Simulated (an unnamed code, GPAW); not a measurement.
# MnAgCl3 (model structure): what the settings do to the optical spectrum, part 2 of 2

Settings are changed, step by step, from a base run on MnAgCl3 (model structure). The cell was made here by substitution or stacking, whether or not such a phase is known. It was built so: All F replaced by Cl and Zn replaced by Mn in the Pm-3m structure of ZnAgF3. The cell is first relaxed with the unnamed code.

GPAW 26.7.0; DFT, PBE, plane-wave PAW (GPAW data sets), scalar-relativistic, RPA, optical limit.

So far. Step 3 (Ground state): There are states at the Fermi level within the smearing, so the occupations stay smeared and the carriers get a Drude term.

### 8. Coarser mesh, 4×4×4

The spectrum is a sum over the zone, so the mesh is the first thing to converge.

This step: DFT, PBE, plane-wave PAW (GPAW data sets), scalar-relativistic, bands at fixed density (GPAW 26.7.0).

Contents of nscf.py:

```python
from ase.dft.bandgap import bandgap
from gpaw import GPAW, FermiDirac

calc = GPAW('gs.gpw').fixed_density(kpts={'size': (4, 4, 4), 'gamma': True}, nbands=73, convergence={'bands': 67},
                                    occupations=FermiDirac(0.05), txt='nscf.txt')
print('gap (eV)', bandgap(calc, output=None)[0])
print('direct gap (eV)', bandgap(calc, direct=True, output=None)[0])
print('top band over the Fermi level (eV)', min(calc.get_eigenvalues(kpt=k)[66] for k in range(len(calc.get_ibz_k_points()))) - calc.get_fermi_level())
calc.write('full.gpw', mode='all')
```

Command:

```
$ OMP_NUM_THREADS=1 python nscf.py
```

Numbers of over 12 decimals in the logs are rounded to 6 here.

The log of the run:

```text
Diagonalizing LCAO Hamiltonian
Converting LCAO to pw mode
convergence criteria:
- Maximum integral of absolute [eigenst]ate change: 4e-08 eV^2 / valence electron
maximum number of iterations: 150

SCF iterations
|iter     |      energy | eigst |  dens |  magmom |
|iter:   1||             | +3.10 |       |  +4.9685|
|iter:   2||             | +1.96 |       |  +4.9685|
|iter:   3||             | +1.05 |       |  +4.9685|
[...]
|iter:  23||             | -6.86 |       |  +4.9685|
|iter:  24||             | -7.22 |       |  +4.9685|
|iter:  25||             | -7.51c|       |  +4.9685|
SCF steps: 25
  __  _  _
 | _ |_)|_||  |
 |__||  | ||/\| - 26.7.0

Versions:
  Python: 3.12.14
  ASE:    3.29.0
  Numpy:  2.5.5
  Scipy:  1.18.1
  Libxc:  7.0.0

Input parameters:
  mode=PW(ecut=400.0),
  convergence={'bands': 67},
  gpts=array([24, 24, 24]),
  kpts=MonkhorstPack(size=(4, 4, 4), gamma=True),
  maxiter=150,
  nbands=73,
  occupations=Occupations(name='fermi-dirac', width=0.05, fixmagmom=False),
  parallel={},
  xc=XC(name='PBE')

--- standard output ---
gap (eV) 0.0
direct gap (eV) 0.0
top band over the Fermi level (eV) 21.433926
```

### 9. Dielectric function on the coarser mesh, 4×4×4

This step: DFT, PBE, plane-wave PAW (GPAW data sets), scalar-relativistic, RPA, optical limit (GPAW 26.7.0).

Contents of df.py:

```python
from gpaw.response.df import DielectricFunction

df = DielectricFunction('full.gpw', frequencies={'type': 'nonlinear', 'domega0': 0.03, 'omega2': 8},
                        ecut=30,
                        eta=0.1,
                        nbands=67,
                        rate=0.05,
                        txt='df.txt')
for direction in ['x']:
    df.get_dielectric_function(xc='RPA', direction=direction, filename=f'df_{direction}.csv')
```

Command:

```
$ OMP_NUM_THREADS=1 python df.py
```

The log of the run:

```text
Using integrator: PointIntegrator
NonLinearFrequencyDescriptor(from 0.000 to 106.549 eV, 546 points)
Nonperiodic BCs:  [False False False]
Using integrator: PointIntegrator
NonLinearFrequencyDescriptor(from 0.000 to 106.549 eV, 546 points)
Nonperiodic BCs:  [False False False]
Using integrator: PointIntegrator

Calculating chi0 body with:
    Ground state adapter containing:
    Number of spins: 2
    Number of kpoints: 64
    Number of irreducible kpoints: 10
    Number of completely occupied states: 24
    Number of partially occupied states: 30

[...]
Integral kind: spectral function wings

Calculating drude chi0 with:
    Number of frequency points:546
    Plasma frequency decay rate: 0.05 eV

    Ground state adapter containing:
    Number of spins: 2
    Number of kpoints: 64
    Number of irreducible kpoints: 10
    Number of completely occupied states: 24
    Number of partially occupied states: 30

Symmetries of q_c:
    Direct symmetries (Uq -> q): 48
    Indirect symmetries (TUq -> q): 0
In total 48 allowed symmetries.

10 groups of equivalent kpoints. 84.375% reduction.

Integral kind: intraband
Plasma frequency:
[[0.25+0.j 0.  -0.j 0.  +0.j]
 [0.  -0.j 0.25+0.j 0.  +0.j]
 [0.  +0.j 0.  +0.j 0.25+0.j]]
```

The sum runs over mesh points 0.32 Å⁻¹ apart with no interpolation, so peaks are partly noise of the mesh, and the Drude plasma energy, a sum over the Fermi surface, isn't converged.

The Im ε has structure finer than the step of the table below, so its rows give means over 0.5 eV, whole bins alone (the curve runs from 0.305 to 21.3 eV). Peaks (eV: height): base run 4.24: 3.22, 4.70: 3.13, 5.37: 3.53, 6.87: 3.26, 10.52: 2.23, 11.94: 1.99; dielectric function on the coarser mesh, 4×4×4 4.24: 3.57, 4.65: 3.45, 5.03: 3.00, 6.44: 2.76, 6.87: 3.35, 7.38: 3.55, 8.58: 2.69.

The runs together. The Im ε by photon energy; means over each step:

| photon energy (eV) | base run | dielectric function on the coarser mesh, 4×4×4 |
| --- | --- | --- |
| 1.0 | 0.546 | 0.0323 |
| 1.5 | 0.197 | 0.0576 |
| 2.0 | 0.260 | 0.169 |
| 2.5 | 0.524 | 0.484 |
| 3.0 | 1.38 | 1.55 |
| 3.5 | 1.89 | 1.98 |
| 4.0 | 2.67 | 2.52 |
| 4.5 | 2.93 | 3.23 |
| 5.0 | 2.78 | 2.51 |
| 5.5 | 2.93 | 2.32 |
| 6.0 | 1.96 | 1.97 |
| 6.5 | 2.70 | 2.34 |
| 7.0 | 3.11 | 3.02 |
| 7.5 | 2.86 | 3.26 |
| 8.0 | 2.53 | 2.59 |
| 8.5 | 2.63 | 2.51 |
| 9.0 | 2.01 | 1.95 |
| 9.5 | 1.83 | 1.73 |
| 10.0 | 1.98 | 2.01 |
| 10.5 | 2.07 | 1.99 |
| 11.0 | 1.65 | 1.66 |
| 11.5 | 1.67 | 1.64 |
| 12.0 | 1.84 | 1.86 |
| 12.5 | 1.69 | 1.80 |
| 13.0 | 1.49 | 1.37 |
| 13.5 | 1.25 | 1.26 |
| 14.0 | 1.14 | 1.22 |
| 14.5 | 1.13 | 1.10 |
| 15.0 | 1.12 | 1.00 |
| 15.5 | 1.14 | 1.18 |
| 16.0 | 1.13 | 1.17 |
| 16.5 | 0.965 | 0.983 |
| 17.0 | 0.902 | 0.835 |
| 17.5 | 0.897 | 0.917 |
| 18.0 | 0.851 | 0.897 |
| 18.5 | 0.799 | 0.709 |
| 19.0 | 0.749 | 0.793 |
| 19.5 | 0.676 | 0.761 |
| 20.0 | 0.637 | 0.575 |
| 20.5 | 0.599 | 0.544 |
| 21.0 | 0.557 | 0.549 |

### 10. Results

The carriers' damping of 0.05 eV is typed, not computed; it shapes the response at the lowest energies. The magnetic state comes from one start and need not be the lowest. The curves end at 21 eV, about where the summed bands run out. In this version of GPAW the matrix elements of the optical limit are incomplete, which can lower ε − 1 by up to a tenth where first-row anions or d states rule, and shift it by more in d metals. GPAW's carrier term has the form −ωp²/(ω + i·rate)², which damps like twice the rate and fails at low energy, so the curves leave the lowest energies out. In the base run the sum runs over mesh points 0.16 Å⁻¹ apart with no interpolation, so peaks are partly noise of the mesh, and the Drude plasma energy, a sum over the Fermi surface, isn't converged.

[Machine, clock and banner lines and Python warnings are left out of the logs.]

[Logs are printed without paths, hosts, clocks, repeated set-up lines and the standing remarks that a program may print on its own settings, such as how far it seeks lower states.]

[Hosts, paths, dates, database ids (printed as entryN), source tags and the programs' standing remarks are cut or masked in the printed files.]
